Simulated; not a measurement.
# Where C_N puts its levels in the gap of GaN (P6_3mc)

Charge states of C_N in GaN (P6_3mc), set against the band edges. Model: a cell of 72 host atoms with 1 N taken out and 1 C put in.

Method: place-levels on r2SCAN runs: charge-transition levels and formation energies with image-charge correction and potential alignment at the atomic sites; PAW set soft_1.

The experiments to compare with:

“Studying electronic properties in GaN without electrical contacts using γ-γ vs e−-γ Perturbed Angular Correlations” (2019, pmc:6823545) quotes from earlier work for GaN, wurtzite (bulk crystal): band gap (direct gap at Gamma, earlier experiment) 3.503 ± 0.005 eV [Cited literature value; temperature and sample not stated].

## Step 1: The structure

The cell holds 72 atoms: 36 Ga, 35 N and 1 C. Cell: a = 9.550 Å, b = 9.550 Å, c = 10.368 Å, α = 90.0°, β = 90.0°, γ = 120.0°. It derives from GaN (space group P6_3mc). Nearest the centre at fractional (0.556, 0.444, 0.438): C35 at 0.00 Å, Ga26 at 1.95 Å, Ga58 at 1.95 Å, Ga34 at 1.95 Å, Ga33 at 1.95 Å, N28 at 3.18 Å, N32 at 3.18 Å, N60 at 3.18 Å.

As a file:

```xyz
72
Lattice="9.5498 0.0000 0.0000 -4.7749 8.2704 0.0000 0.0000 0.0000 10.3677" Properties=species:S:1:pos:R:3 pbc="T T T"
Ga    1.5916    0.9189    2.5873
Ga    0.0000    1.8379    5.1792
N     1.5916    0.9189    4.5405
N     0.0000    1.8379    1.9486
Ga    1.5916    0.9189    7.7711
Ga    0.0000    1.8379   10.3630
N     1.5916    0.9189    9.7243
N     0.0000    1.8379    7.1324
Ga    0.0000    3.6757    2.5873
Ga   -1.5916    4.5947    5.1792
N     0.0000    3.6757    4.5405
N    -1.5916    4.5947    1.9486
Ga    0.0000    3.6757    7.7711
Ga   -1.5916    4.5947   10.3630
N     0.0000    3.6757    9.7243
N    -1.5916    4.5947    7.1324
Ga   -1.5916    6.4325    2.5873
Ga   -3.1833    7.3515    5.1792
N    -1.5916    6.4325    4.5405
N    -3.1833    7.3515    1.9486
Ga   -1.5916    6.4325    7.7711
Ga   -3.1833    7.3515   10.3630
N    -1.5916    6.4325    9.7243
N    -3.1833    7.3515    7.1324
Ga    4.7749    0.9189    2.5873
Ga    3.1833    1.8379    5.1792
N     4.7749    0.9189    4.5405
N     3.1833    1.8379    1.9486
Ga    4.7749    0.9189    7.7711
Ga    3.1833    1.8379   10.3630
N     4.7749    0.9189    9.7243
N     3.1833    1.8379    7.1324
Ga    3.1833    3.6757    2.5873
Ga    1.5916    4.5947    5.1792
C     3.1833    3.6757    4.5405
N     1.5916    4.5947    1.9486
Ga    3.1833    3.6757    7.7711
Ga    1.5916    4.5947   10.3630
N     3.1833    3.6757    9.7243
N     1.5916    4.5947    7.1324
Ga    1.5916    6.4325    2.5873
Ga    0.0000    7.3515    5.1792
N     1.5916    6.4325    4.5405
N     0.0000    7.3515    1.9486
Ga    1.5916    6.4325    7.7711
Ga    0.0000    7.3515   10.3630
N     1.5916    6.4325    9.7243
N     0.0000    7.3515    7.1324
Ga    7.9582    0.9189    2.5873
Ga    6.3665    1.8379    5.1792
N     7.9582    0.9189    4.5405
N     6.3665    1.8379    1.9486
Ga    7.9582    0.9189    7.7711
Ga    6.3665    1.8379   10.3630
N     7.9582    0.9189    9.7243
N     6.3665    1.8379    7.1324
Ga    6.3665    3.6757    2.5873
Ga    4.7749    4.5947    5.1792
N     6.3665    3.6757    4.5405
N     4.7749    4.5947    1.9486
Ga    6.3665    3.6757    7.7711
Ga    4.7749    4.5947   10.3630
N     6.3665    3.6757    9.7243
N     4.7749    4.5947    7.1324
Ga    4.7749    6.4325    2.5873
Ga    3.1833    7.3515    5.1792
N     4.7749    6.4325    4.5405
N     3.1833    7.3515    1.9486
Ga    4.7749    6.4325    7.7711
Ga    3.1833    7.3515   10.3630
N     4.7749    6.4325    9.7243
N     3.1833    7.3515    7.1324
```

Known beforehand: the electronic dielectric constant, (5.83, 5.83, 6.02), and the static one, (10.10, 10.10, 11.19), computed on the host (DFPT, PBEsol, on the r2SCAN cell), and a cell off the functional's own equilibrium shifts the ionic part.

The cell's shortest repeat is 9.5 Å.

## Step 2: What was run first

A transition level is the Fermi level at which two charge states cost the same, so each charge needs its own total energy, at its own relaxed structure.

Random displacements of about 0.05 Å break the site symmetry at the start, so that the relaxation can reach a distorted minimum if there is one. Forces are taken at one point at (¼, ¼, ¼). The cell holds 1 electron more than the neutral one, with a uniform background that keeps it neutral on the whole.

The sampling was tested on the host first: at the k-points planned (1x1x1 shifted 0.25 0.25 0.25) its energy lies -0.023 eV an atom from the dense-mesh value, a large miss, so this sampling is coarse for the host.

One state's input; the others differ in charge, spin, start and seed, and in occupations where the table says so.

The input, qm1.relax/input.yaml:

```yaml
crystal:
  lattice:
    - [9.54981763, 0.0, 0.0]
    - [-4.77490882, 8.27038467, 0.0]
    - [0.0, 0.0, 10.36766323]
  atoms:
    - { symbol: Ga, position: [0.22222222, 0.11111111, 0.24955312] }
    - { symbol: Ga, position: [0.11111111, 0.22222222, 0.49955312] }
    - { symbol: "N", position: [0.22222222, 0.11111111, 0.43794688] }
    - { symbol: "N", position: [0.11111111, 0.22222222, 0.18794688] }
    - { symbol: Ga, position: [0.22222222, 0.11111111, 0.74955312] }
    - { symbol: Ga, position: [0.11111111, 0.22222222, 0.99955312] }
    - { symbol: "N", position: [0.22222222, 0.11111111, 0.93794688] }
    - { symbol: "N", position: [0.11111111, 0.22222222, 0.68794688] }
    - { symbol: Ga, position: [0.22222222, 0.44444444, 0.24955312] }
    - { symbol: Ga, position: [0.11111111, 0.55555556, 0.49955312] }
    - { symbol: "N", position: [0.22222222, 0.44444444, 0.43794688] }
    - { symbol: "N", position: [0.11111111, 0.55555556, 0.18794688] }
    - { symbol: Ga, position: [0.22222222, 0.44444444, 0.74955312] }
    - { symbol: Ga, position: [0.11111111, 0.55555556, 0.99955312] }
    - { symbol: "N", position: [0.22222222, 0.44444444, 0.93794688] }
    - { symbol: "N", position: [0.11111111, 0.55555556, 0.68794688] }
    - { symbol: Ga, position: [0.22222222, 0.77777778, 0.24955312] }
    - { symbol: Ga, position: [0.11111111, 0.88888889, 0.49955312] }
    - { symbol: "N", position: [0.22222222, 0.77777778, 0.43794688] }
    - { symbol: "N", position: [0.11111111, 0.88888889, 0.18794688] }
    - { symbol: Ga, position: [0.22222222, 0.77777778, 0.74955312] }
    - { symbol: Ga, position: [0.11111111, 0.88888889, 0.99955312] }
    - { symbol: "N", position: [0.22222222, 0.77777778, 0.93794688] }
    - { symbol: "N", position: [0.11111111, 0.88888889, 0.68794688] }
    - { symbol: Ga, position: [0.55555556, 0.11111111, 0.24955312] }
    - { symbol: Ga, position: [0.44444444, 0.22222222, 0.49955312] }
    - { symbol: "N", position: [0.55555556, 0.11111111, 0.43794688] }
    - { symbol: "N", position: [0.44444444, 0.22222222, 0.18794688] }
    - { symbol: Ga, position: [0.55555556, 0.11111111, 0.74955312] }
    - { symbol: Ga, position: [0.44444444, 0.22222222, 0.99955312] }
    - { symbol: "N", position: [0.55555556, 0.11111111, 0.93794688] }
    - { symbol: "N", position: [0.44444444, 0.22222222, 0.68794688] }
    - { symbol: Ga, position: [0.55555556, 0.44444444, 0.24955312] }
    - { symbol: Ga, position: [0.44444444, 0.55555556, 0.49955312] }
    - { symbol: C, position: [0.55555556, 0.44444444, 0.43794688] }
    - { symbol: "N", position: [0.44444444, 0.55555556, 0.18794688] }
    - { symbol: Ga, position: [0.55555556, 0.44444444, 0.74955312] }
    - { symbol: Ga, position: [0.44444444, 0.55555556, 0.99955312] }
    - { symbol: "N", position: [0.55555556, 0.44444444, 0.93794688] }
    - { symbol: "N", position: [0.44444444, 0.55555556, 0.68794688] }
    - { symbol: Ga, position: [0.55555556, 0.77777778, 0.24955312] }
    - { symbol: Ga, position: [0.44444444, 0.88888889, 0.49955312] }
    - { symbol: "N", position: [0.55555556, 0.77777778, 0.43794688] }
    - { symbol: "N", position: [0.44444444, 0.88888889, 0.18794688] }
    - { symbol: Ga, position: [0.55555556, 0.77777778, 0.74955312] }
    - { symbol: Ga, position: [0.44444444, 0.88888889, 0.99955312] }
    - { symbol: "N", position: [0.55555556, 0.77777778, 0.93794688] }
    - { symbol: "N", position: [0.44444444, 0.88888889, 0.68794688] }
    - { symbol: Ga, position: [0.88888889, 0.11111111, 0.24955312] }
    - { symbol: Ga, position: [0.77777778, 0.22222222, 0.49955312] }
    - { symbol: "N", position: [0.88888889, 0.11111111, 0.43794688] }
    - { symbol: "N", position: [0.77777778, 0.22222222, 0.18794688] }
    - { symbol: Ga, position: [0.88888889, 0.11111111, 0.74955312] }
    - { symbol: Ga, position: [0.77777778, 0.22222222, 0.99955312] }
    - { symbol: "N", position: [0.88888889, 0.11111111, 0.93794688] }
    - { symbol: "N", position: [0.77777778, 0.22222222, 0.68794688] }
    - { symbol: Ga, position: [0.88888889, 0.44444444, 0.24955312] }
    - { symbol: Ga, position: [0.77777778, 0.55555556, 0.49955312] }
    - { symbol: "N", position: [0.88888889, 0.44444444, 0.43794688] }
    - { symbol: "N", position: [0.77777778, 0.55555556, 0.18794688] }
    - { symbol: Ga, position: [0.88888889, 0.44444444, 0.74955312] }
    - { symbol: Ga, position: [0.77777778, 0.55555556, 0.99955312] }
    - { symbol: "N", position: [0.88888889, 0.44444444, 0.93794688] }
    - { symbol: "N", position: [0.77777778, 0.55555556, 0.68794688] }
    - { symbol: Ga, position: [0.88888889, 0.77777778, 0.24955312] }
    - { symbol: Ga, position: [0.77777778, 0.88888889, 0.49955312] }
    - { symbol: "N", position: [0.88888889, 0.77777778, 0.43794688] }
    - { symbol: "N", position: [0.77777778, 0.88888889, 0.18794688] }
    - { symbol: Ga, position: [0.88888889, 0.77777778, 0.74955312] }
    - { symbol: Ga, position: [0.77777778, 0.88888889, 0.99955312] }
    - { symbol: "N", position: [0.88888889, 0.77777778, 0.93794688] }
    - { symbol: "N", position: [0.77777778, 0.88888889, 0.68794688] }
  host:
    repeats: [3, 3, 2]
    atoms:
      - { symbol: Ga, position: [0.66666667, 0.33333333, 0.49910624] }
      - { symbol: Ga, position: [0.33333333, 0.66666667, 0.99910624] }
      - { symbol: "N", position: [0.66666667, 0.33333333, 0.87589376] }
      - { symbol: "N", position: [0.33333333, 0.66666667, 0.37589376] }
total_charge: -1
basis:
  ecutwfc: 500
  xc_grid: 2
hamiltonian:
  xc: r2scan
  pseudopotentials: { kind: paw, paw: { folder: soft_1 } }
kpoints:
  mp_grid: { grid: [1, 1, 1], shift: [0.25, 0.25, 0.25] }
scf:
  occupations: { method: fixed }
  max_iter: 80
output:
  forces: true
  charged_corrections:
    epsilon: [5.83, 5.83, 6.02]
    static_epsilon: [10.1, 10.1, 11.19]
    defect_position: [0.555556, 0.444444, 0.437947]
relax:
  f_tol: 0.02
  max_steps: 80
  random_displacement: { amplitude: 0.05, seed: 9637 }
checkpoint:
  write: "../qm1.relax.run"
  compress: false
  write_wavefunctions: true
  write_every: 100000
```

Started as:

```bash
$ dft run input.yaml --threads 4 --pin off --max-ram 15073MiB --backend cpu --events-out ev --progress --plain --runs-dir out
```

The relaxed structure is kept and the sampling changed to a 2×2×2 shifted mesh.

The run of this state that the levels use, under r2SCAN:

The input, qm1.point/input.yaml:

```yaml
crystal:
  checkpoint: "../qm1.relax.run"
  host: checkpoint
total_charge: -1
basis:
  ecutwfc: 500
  xc_grid: 2
hamiltonian:
  xc: r2scan
  pseudopotentials: { kind: paw, paw: { folder: soft_1 } }
kpoints:
  mp_grid: { grid: [2, 2, 2], shift: [0.5, 0.5, 0.5] }
scf:
  occupations: { method: fermi_dirac, width: 0.01 }
  max_iter: 80
output:
  forces: true
  eigenvalues: true
  charged_corrections:
    epsilon: [5.83, 5.83, 6.02]
    static_epsilon: [10.1, 10.1, 11.19]
    defect_position: [0.555556, 0.444444, 0.437947]
  eigenstates: { localisation: true }
  populations: true
  band_densities: [{ bands: [v1, v1] }, { bands: [c1, c1] }]
  write_density: true
  write_potential: true
  volumetric_format: npy
  elf: true
checkpoint:
  read: "../qm1.relax.run"
  write: "../qm1.point.run"
  compress: false
  write_wavefunctions: false
  write_every: 100000
```

Relaxations under r2SCAN at one point at (¼, ¼, ¼); times on 4 threads of Arm Neoverse V2, shared host:

| charge | moment (μB) | occupations | outcome | steps | largest displacement against the far atoms (Å) | time |
| --- | --- | --- | --- | --- | --- | --- |
| −1 | 0 | fixed | converged | 5 | 0.04 | 2.3 min |
| 0 | 1 | fixed | converged | 8 | 0.06 | 8.2 min |
| +1 | 0 | fixed | converged | 11 | 0.07 | 4.9 min |
| +1 | 2 | fixed | converged | 6 | 0.09 | 6.8 min |

Single points under r2SCAN at a 2×2×2 shifted mesh; times on 4 threads of Arm Neoverse V2, shared host:

| charge | moment (μB) | occupations | outcome | time |
| --- | --- | --- | --- | --- |
| −1 | 0 | fermi-dirac | converged | 2.5 min |
| 0 | 1 | fermi-dirac | converged | 7.2 min |
| +1 | 0 | fermi-dirac | converged | 3.2 min |
| +1 | 2 | fermi-dirac | converged | 8.5 min |

Distances (Å) from C35 to the nearest atoms after relaxation with r2SCAN:

| charge | moment (μB) | 1. | 2. | 3. | 4. | 5. | 6. |
| --- | --- | --- | --- | --- | --- | --- | --- |
| −1 | 0 | Ga 1.92 | Ga 1.92 | Ga 1.92 | Ga 1.93 | N 3.20 | N 3.20 |
| 0 | 1 | Ga 1.95 | Ga 1.96 | Ga 1.97 | Ga 2.00 | N 3.16 | N 3.17 |
| +1 | 0 | Ga 1.95 | Ga 1.96 | Ga 1.96 | Ga 2.04 | N 3.15 | N 3.15 |
| +1 | 2 | Ga 1.97 | Ga 1.98 | Ga 2.04 | Ga 2.06 | N 3.16 | N 3.16 |

[end of part 1 of 2]

[Logs are printed without paths, hosts, clocks, repeated set-up lines and the standing remarks that a program may print on its own settings, such as how far it seeks lower states.]

[Hosts, paths, dates, database ids (printed as entryN), source tags and the programs' standing remarks are cut or masked in the printed files.]

[Where a table of states has a column of steps, it counts the stored structures, which are thinned; the runs took as many ionic steps or more.]

[A defect's name tells the site on which it was built; relaxed atoms can leave that site.]

[For some hosts the program warned that the k-mesh of the response run may be too coarse for force constants and the static dielectric constant; such warnings are not shown here.]
